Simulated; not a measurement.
Entries from a set of simulations; values are calculated unless marked as measured.

## Lattice dynamics of SrVO3 (Pm-3m)

Symmetry: Pm-3m, No. 221, cubic system. The conventional cell has a = 3.810 Å, b = 3.810 Å, c = 3.810 Å, α = 90.00°, β = 90.00°, γ = 90.00°. Nearest to Sr lie 12 O at 2.69 Å. Nearest to V lie 6 O at 1.91 Å. O has 2 V at 1.91 Å and 4 Sr at 2.69 Å nearest. Farther neighbours and most contacts between anions are not listed.

```yaml
method: DFT PBEsol, scalar-relativistic, plane waves, PAW; PAW set soft_1
program: unnamed code
settings_of_one_run: cutoff 420 eV, 12×12×12 k-mesh, 4×4×4 q-mesh, Gaussian occupations, smearing width 0.15 eV, PAW set soft 1
cost: 4 runs, 27 min in all on 4 threads of Arm Neoverse V2, shared host (the runs of this entry)
notes: Some magnetic starts kept moments in single points, but the one carried on lost them, and the others were not relaxed, so the runs shown are non-magnetic; if the real compound is magnetic, its cell and modes can differ much. With no gap, or one that is small against the smearing, the frequencies hang on the k mesh and the smearing, most of all near Kohn anomalies. The phonon runs are without spin polarisation, although the cell has an odd electron count. The PAW files were made for PBE and serve the other functionals too. These are harmonic frequencies at zero temperature: anharmonic shifts, linewidths and thermal expansion are left out.
space_group_after_relaxation_within_0p01_a: Pm-3m
volume_per_atom: 11.1 Å³
electronic_character: no gap on this mesh
highest_optical_mode_at_the_zone_centre_no_lo_to_term: 574 cm⁻¹
lowest_optical_zone_centre_mode: 161 cm⁻¹
lowest_mode_on_the_q_mesh_acoustic_modes_at_gamma_apart: 86.3 cm⁻¹
highest_frequency_on_the_path_or_at_a_solved_wavevector: 761 cm⁻¹
zero_point_energy_per_atom: 63.5 meV
heat_capacity_at_300_k: 19.6 J/(mol atoms K)
vibrational_entropy_at_300_k: 19.5 J/(mol atoms K)
debye_temperature_second_moment: 710 K
imaginary_modes_on_the_4x4x4_q_mesh: none
```

The structure is a minimum as far as tested: no mode is imaginary at the 10 irreducible wavevectors of the 4×4×4 mesh, and the softest away from the acoustic zeros lies at 86 cm⁻¹. The optical modes at Γ span 161 to 574 cm⁻¹.

[Logs are printed without paths, hosts, clocks, repeated set-up lines and the standing remarks that a program may print on its own settings, such as how far it seeks lower states.]

[Hosts, paths, dates, database ids (printed as entryN), source tags and the programs' standing remarks are cut or masked in the printed files.]
